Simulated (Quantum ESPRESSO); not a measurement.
**Band extrema and thermoelectric coefficients of K2Se**

Wanted: the gap, valleys, effective masses and constant-relaxation-time transport of K2Se.

Method: DFT LDA, scalar-relativistic, plane waves, GBRV ultrasoft pseudopotentials, in Quantum ESPRESSO 7.5.

## 1. Starting point

Symmetry: Fm-3m, No. 225, cubic system. Conventional cell: a = 7.676 Å, b = 7.676 Å, c = 7.676 Å, α = 90.00°, β = 90.00°, γ = 90.00°. K has 4 Se at 3.32 Å nearest. Nearest to Se lie 8 K at 3.32 Å. Farther neighbours and most contacts between anions are not listed.

## 2. A first look on a coarse mesh

A coarse mesh with broad smearing shows cheaply whether there is a gap and how far the cell is from rest. The later settings follow from it.

The input, probe.in:

```
 &control
    calculation='scf',
    prefix='x',
    outdir='./tmp',
    pseudo_dir='./pseudo',
    tprnfor=.true.,
    tstress=.true.,
    verbosity='high',
 /
 &system
    ibrav=0,
    nat=3,
    ntyp=2,
    ecutwfc=40.0,
    ecutrho=240.0,
    occupations='smearing',
    smearing='gaussian',
    degauss=0.01,
 /
 &electrons
    conv_thr=1.0d-07,
    mixing_beta=0.7,
    electron_maxstep=100,
 /
ATOMIC_SPECIES
 K      39.0983  K.upf
 Se     78.9710  Se.upf
CELL_PARAMETERS angstrom
     0.000000000    3.838000000    3.838000000
     3.838000000    0.000000000    3.838000000
     3.838000000    3.838000000    0.000000000
ATOMIC_POSITIONS crystal
 K      0.250000000   0.250000000   0.250000000
 K      0.750000000   0.750000000   0.750000000
 Se     0.000000000   0.000000000   0.000000000
K_POINTS automatic
 4 4 4 0 0 0
```

Launch:

```sh
OMP_NUM_THREADS=1 mpirun -n 4 pw.x -nk 4 -in probe.in > probe.out
```

Output:

```text
Program PWSCF v.7.5

     This program is part of the open-source Quantum ESPRESSO suite
     for quantum simulation of materials; please cite
         "P. Giannozzi et al., J. Phys.:Condens. Matter 21 395502 (2009);
         "P. Giannozzi et al., J. Phys.:Condens. Matter 29 465901 (2017);
         "P. Giannozzi et al., J. Chem. Phys. 152 154105 (2020);
     in publications or presentations arising from this work. More details at

     Message from routine setup:
     using ibrav=0 with symmetry is DISCOURAGED, use correct ibrav instead

     G-vector sticks info
     --------------------
     sticks:   dense  smooth     PW     G-vecs:    dense   smooth      PW
     Sum        1735    1159    337                47831    26229    4015

     Using Slab Decomposition

     bravais-lattice index     =            0
     lattice parameter (alat)  =      10.2570  a.u.
     unit-cell volume          =     763.0298 (a.u.)^3
     number of atoms/cell      =            3
     number of atomic types    =            2
     number of electrons       =        24.00
     number of Kohn-Sham states=           16
     kinetic-energy cutoff     =      40.0000  Ry
     charge density cutoff     =     240.0000  Ry
     scf convergence threshold =      1.0E-07
     mixing beta               =       0.7000
     number of iterations used =            8  plain     mixing
     Exchange-correlation= SLA  PZ   NOGX NOGC
                           (   1   1   0   0   0   0   0)

     celldm(1)=  10.256964  celldm(2)=   0.000000  celldm(3)=   0.000000
     celldm(4)=   0.000000  celldm(5)=   0.000000  celldm(6)=   0.000000

     crystal axes: (cart. coord. in units of alat)
               a(1) = (   0.000000   0.707107   0.707107 )
               a(2) = (   0.707107   0.000000   0.707107 )
               a(3) = (   0.707107   0.707107   0.000000 )

     reciprocal axes: (cart. coord. in units 2 pi/alat)
               b(1) = ( -0.707107  0.707107  0.707107 )
               b(2) = (  0.707107 -0.707107  0.707107 )
               b(3) = (  0.707107  0.707107 -0.707107 )

     PseudoPot. # 1 for K  read from file:
     ./pseudo/K.upf
     Pseudo is Ultrasoft + core correction, Zval =  9.0
     Using radial grid of  841 points,  6 beta functions with:
                l(1) =   0
                l(2) =   0
                l(3) =   1
                l(4) =   1
                l(5) =   2
                l(6) =   2
     Q(r) pseudized with  6 coefficients,  rinner =    1.500   1.500   1.500
                                                       1.500   1.500

     PseudoPot. # 2 for Se read from file:
     ./pseudo/Se.upf
     Pseudo is Ultrasoft + core correction, Zval =  6.0
     Using radial grid of  877 points,  6 beta functions with:
                l(1) =   0
                l(2) =   0
                l(3) =   1
                l(4) =   1
                l(5) =   2
                l(6) =   2
     Q(r) pseudized with  8 coefficients,  rinner =    1.300   1.300   1.300
                                                       1.300   1.300

     atomic species   valence    mass     pseudopotential
     K                 9.00    39.09830     K ( 1.00)
     Se                6.00    78.97100     Se( 1.00)

     48 Sym. Ops., with inversion, found

                                    s                        frac. trans.

      isym =  1     identity

 cryst.   s( 1) = (     1          0          0      )
                  (     0          1          0      )
                  (     0          0          1      )

 cart.    s( 1) = (  1.0000000 -0.0000000  0.0000000 )
                  ( -0.0000000  1.0000000  0.0000000 )
                  ( -0.0000000  0.0000000  1.0000000 )

      isym =  2     180 deg rotation - cart. axis [0,0,1]

 cryst.   s( 2) = (     0          1         -1      )
                  (     1          0         -1      )
                  (     0          0         -1      )

 cart.    s( 2) = ( -1.0000000  0.0000000  0.0000000 )
                  (  0.0000000 -1.0000000  0.0000000 )
                  (  0.0000000 -0.0000000  1.0000000 )

      isym =  3     180 deg rotation - cart. axis [0,1,0]

 cryst.   s( 3) = (     0         -1          1      )
                  (     0         -1          0      )
                  (     1         -1          0      )

 cart.    s( 3) = ( -1.0000000 -0.0000000 -0.0000000 )
                  (  0.0000000  1.0000000 -0.0000000 )
                  (  0.0000000  0.0000000 -1.0000000 )

      isym =  4     180 deg rotation - cart. axis [1,0,0]

 cryst.   s( 4) = (    -1          0          0      )
                  (    -1          0          1      )
                  (    -1          1          0      )

 cart.    s( 4) = (  1.0000000  0.0000000 -0.0000000 )
                  ( -0.0000000 -1.0000000 -0.0000000 )
                  ( -0.0000000 -0.0000000 -1.0000000 )

      isym =  5     180 deg rotation - cart. axis [1,1,0]

 cryst.   s( 5) = (    -1          0          1      )
[...]
cart.    s( 5) = ( -0.0000000  1.0000000 -0.0000000 )
[...]
isym =  6     180 deg rotation - cart. axis [1,-1,0]

 cryst.   s( 6) = (     0         -1          0      )
[...]
cart.    s( 6) = (  0.0000000 -1.0000000 -0.0000000 )
[...]
isym =  7      90 deg rotation - cart. axis [0,0,-1]

 cryst.   s( 7) = (     0          1          0      )
[...]
cart.    s( 7) = (  0.0000000  1.0000000  0.0000000 )
[...]
isym =  8      90 deg rotation - cart. axis [0,0,1]

 cryst.   s( 8) = (     1          0         -1      )
[...]
cart.    s( 8) = ( -0.0000000 -1.0000000  0.0000000 )
[...]
isym =  9     180 deg rotation - cart. axis [1,0,1]

 cryst.   s( 9) = (    -1          1          0      )
[...]
cart.    s( 9) = (  0.0000000  0.0000000  1.0000000 )
[...]
isym = 10     180 deg rotation - cart. axis [-1,0,1]

 cryst.   s(10) = (     0          0         -1      )
[...]
cart.    s(10) = ( -0.0000000  0.0000000 -1.0000000 )
[...]
isym = 11      90 deg rotation - cart. axis [0,1,0]

 cryst.   s(11) = (     0          0          1      )
[...]
cart.    s(11) = ( -0.0000000 -0.0000000  1.0000000 )
[...]
isym = 12      90 deg rotation - cart. axis [0,-1,0]

 cryst.   s(12) = (     1         -1          0      )
[...]
------------------
     ethr =  5.19E-08,  avg # of iterations =  5.2

     End of self-consistent calculation

          k = 0.0000 0.0000 0.0000 (  3287 PWs)   bands (ev):

   -26.9537 -26.8952 -10.7221 -10.7221 -10.7221 -10.5325 -10.5325 -10.5325
    -8.0528   1.9000   1.9000   1.9000   3.9355   7.2007   7.2007   9.2033

     occupation numbers
     1.0000   1.0000   1.0000   1.0000   1.0000   1.0000   1.0000   1.0000
     1.0000   1.0000   1.0000   1.0000   0.0000   0.0000   0.0000   0.0000

          k = 0.1768 0.1768-0.1768 (  3275 PWs)   bands (ev):

   -26.9448 -26.9035 -10.7145 -10.6969 -10.6969 -10.6026 -10.5634 -10.5634
    -7.9617   1.5184   1.9536   1.9536   5.0416   7.2516   7.2519   8.0406

     occupation numbers
     1.0000   1.0000   1.0000   1.0000   1.0000   1.0000   1.0000   1.0000
     1.0000   1.0000   1.0000   1.0000   0.0000   0.0000   0.0000   0.0000

          k =-0.3536-0.3536 0.3536 (  3274 PWs)   bands (ev):

   -26.9238 -26.9238 -10.7267 -10.6472 -10.6377 -10.6377 -10.6289 -10.6289
    -7.8777   1.3417   2.0070   2.0070   6.3088   6.5526   7.4094   7.4096

     occupation numbers
     1.0000   1.0000   1.0000   1.0000   1.0000   1.0000   1.0000   1.0000
     1.0000   1.0000   1.0000   1.0000   0.0000   0.0000   0.0000   0.0000

          k = 0.3536 0.0000 0.0000 (  3263 PWs)   bands (ev):

   -26.9435 -26.9045 -10.7461 -10.7461 -10.7236 -10.6019 -10.5179 -10.5179
    -7.9363   1.4253   1.9740   1.9740   5.3201   6.6470   7.6262   7.8758

     occupation numbers
     1.0000   1.0000   1.0000   1.0000   1.0000   1.0000   1.0000   1.0000
     1.0000   1.0000   1.0000   1.0000   0.0000   0.0000   0.0000   0.0000

          k =-0.1768-0.5303 0.5303 (  3259 PWs)   bands (ev):

[...]
occupation numbers
[...]
k = 0.0000-0.3536 0.3536 (  3250 PWs)   bands (ev):

[...]
occupation numbers
[...]
k =-0.7071 0.0000 0.0000 (  3282 PWs)   bands (ev):

   -26.9332 -26.9138 -10.8983 -10.7703 -10.7703 -10.5038 -10.5038 -10.4786
    -7.8362   1.2348   2.0421   2.0421   5.2271   6.7789   8.3716   9.0673

     occupation numbers
     1.0000   1.0000   1.0000   1.0000   1.0000   1.0000   1.0000   1.0000
     1.0000   1.0000   1.0000   1.0000   0.0000   0.0000   0.0000   0.0000

          k =-0.7071 0.3536 0.0000 (  3248 PWs)   bands (ev):

   -26.9235 -26.9235 -10.8789 -10.7903 -10.6387 -10.6387 -10.4920 -10.4899
    -7.8347   1.6182   1.6182   2.0200   5.4722   7.3793   7.3795   8.1758

     occupation numbers
     1.0000   1.0000   1.0000   1.0000   1.0000   1.0000   1.0000   1.0000
     1.0000   1.0000   1.0000   1.0000   0.0000   0.0000   0.0000   0.0000

     the Fermi energy is     3.2742 ev

!    total energy              =    -157.35886017 Ry
     estimated scf accuracy    <       0.00000007 Ry
     smearing contrib. (-TS)   =      -0.00000000 Ry
     internal energy E=F+TS    =    -157.35886017 Ry

     The total energy is F=E-TS. E is the sum of the following terms:
     one-electron contribution =     -58.31189941 Ry
     hartree contribution      =      34.76395022 Ry
     xc contribution           =     -47.11591138 Ry
     ewald contribution        =     -86.69499960 Ry

     convergence has been achieved in   8 iterations

     Forces acting on atoms (cartesian axes, Ry/au):

     atom    1 type  1   force =    -0.00000000   -0.00000000    0.00000000
     atom    2 type  1   force =     0.00000000    0.00000000   -0.00000000
     atom    3 type  2   force =    -0.00000000   -0.00000000    0.00000000
     The non-local contrib.  to forces
     atom    1 type  1   force =     0.00000000   -0.00000000    0.00000000
     atom    2 type  1   force =     0.00000000   -0.00000000   -0.00000000
     atom    3 type  2   force =    -0.00000000   -0.00000000   -0.00000000
     The ionic contribution  to forces
     atom    1 type  1   force =    -0.00000000   -0.00000000   -0.00000000
     atom    2 type  1   force =     0.00000000   -0.00000000   -0.00000000
     atom    3 type  2   force =    -0.00000000   -0.00000000   -0.00000000
     The local contribution  to forces
     atom    1 type  1   force =     0.00000000    0.00000000    0.00000000
     atom    2 type  1   force =     0.00000000    0.00000000    0.00000000
     atom    3 type  2   force =     0.00000000    0.00000000    0.00000000
     The core correction contribution to forces
     atom    1 type  1   force =     0.00000000    0.00000000    0.00000000
     atom    2 type  1   force =    -0.00000000   -0.00000000   -0.00000000
     atom    3 type  2   force =     0.00000000    0.00000000    0.00000000
     The Hubbard contrib.    to forces
     atom    1 type  1   force =     0.00000000    0.00000000    0.00000000
     atom    2 type  1   force =     0.00000000    0.00000000    0.00000000
     atom    3 type  2   force =     0.00000000    0.00000000    0.00000000
     The SCF correction term to forces
     atom    1 type  1   force =    -0.00000000    0.00000000   -0.00000000
     atom    2 type  1   force =    -0.00000000    0.00000000    0.00000000
     atom    3 type  2   force =    -0.00000000   -0.00000000   -0.00000000

     Total force =     0.000000     Total SCF correction =     0.000000

     Computing stress (Cartesian axis) and pressure

          total   stress  (Ry/bohr**3)                   (kbar)     P=      -22.09
  -0.00015017  -0.00000000  -0.00000000          -22.09       -0.00       -0.00
  -0.00000000  -0.00015017  -0.00000000           -0.00      -22.09       -0.00
  -0.00000000  -0.00000000  -0.00015017           -0.00       -0.00      -22.09

     kinetic stress (kbar)   5505.58      0.00      0.00
                                0.00   5505.58      0.00
                                0.00      0.00   5505.58

     local   stress (kbar)  -4399.02      0.00      0.00
                                0.00  -4399.02      0.00
                                0.00      0.00  -4399.02

     nonloc. stress (kbar)   3692.40      0.00      0.00
                                0.00   3692.40     -0.00
                                0.00     -0.00   3692.40

     hartree stress (kbar)   2234.06      0.00      0.00
                                0.00   2234.06      0.00
                                0.00      0.00   2234.06

     exc-cor stress (kbar)   3512.11      0.00      0.00
                                0.00   3512.11      0.00
                                0.00      0.00   3512.11

     corecor stress (kbar)  -4995.89     -0.00      0.00
                               -0.00  -4995.89     -0.00
                                0.00     -0.00  -4995.89

     ewald   stress (kbar)  -5571.33      0.00      0.00
                                0.00  -5571.33      0.00
                                0.00      0.00  -5571.33

     hubbard stress (kbar)      0.00      0.00      0.00
                                0.00      0.00      0.00
                                0.00      0.00      0.00

     DFT-D   stress (kbar)      0.00      0.00      0.00
[...]
XDM     stress (kbar)      0.00      0.00      0.00
[...]
dft-nl  stress (kbar)      0.00      0.00      0.00
                                0.00      0.00      0.00
                                0.00      0.00      0.00

     TS-vdW  stress (kbar)      0.00      0.00      0.00
                                0.00      0.00      0.00
                                0.00      0.00      0.00

     MDB     stress (kbar)      0.00      0.00      0.00
                                0.00      0.00      0.00
                                0.00      0.00      0.00

     3D-RISM stress (kbar)      0.00      0.00      0.00
                                0.00      0.00      0.00
                                0.00      0.00      0.00

     Writing all to output data dir ./tmp/x.save/ :
     XML data file, charge density, pseudopotentials, collected wavefunctions

   JOB DONE.
```

It took 4.5 s on 4 MPI ranks of Arm Neoverse V2, shared host; peak memory 0.11 GiB; 17 s of CPU time.

A gap read on the k-mesh alone can miss the band edges.

This step gave:

| Property | Result |
| --- | --- |
| free energy | -2140.9764 eV |
| energy per atom | -713.6588 eV |
| volume per atom | 37.69 Å³ |
| pressure | -2.209 GPa |
| gap on the ground-state mesh | 1.893 eV |

The cell starts stretched (-2.2 GPa), and the mesh shows a gap of 1.89 eV.

(Continued in part 2 of 5.)

[Launcher and loader lines and one remark on files are left out of these logs.]

[Logs are printed without paths, hosts, clocks, repeated set-up lines and the standing remarks that a program may print on its own settings, such as how far it seeks lower states.]

[Hosts, paths, dates, database ids (printed as entryN), source tags and the programs' standing remarks are cut or masked in the printed files.]
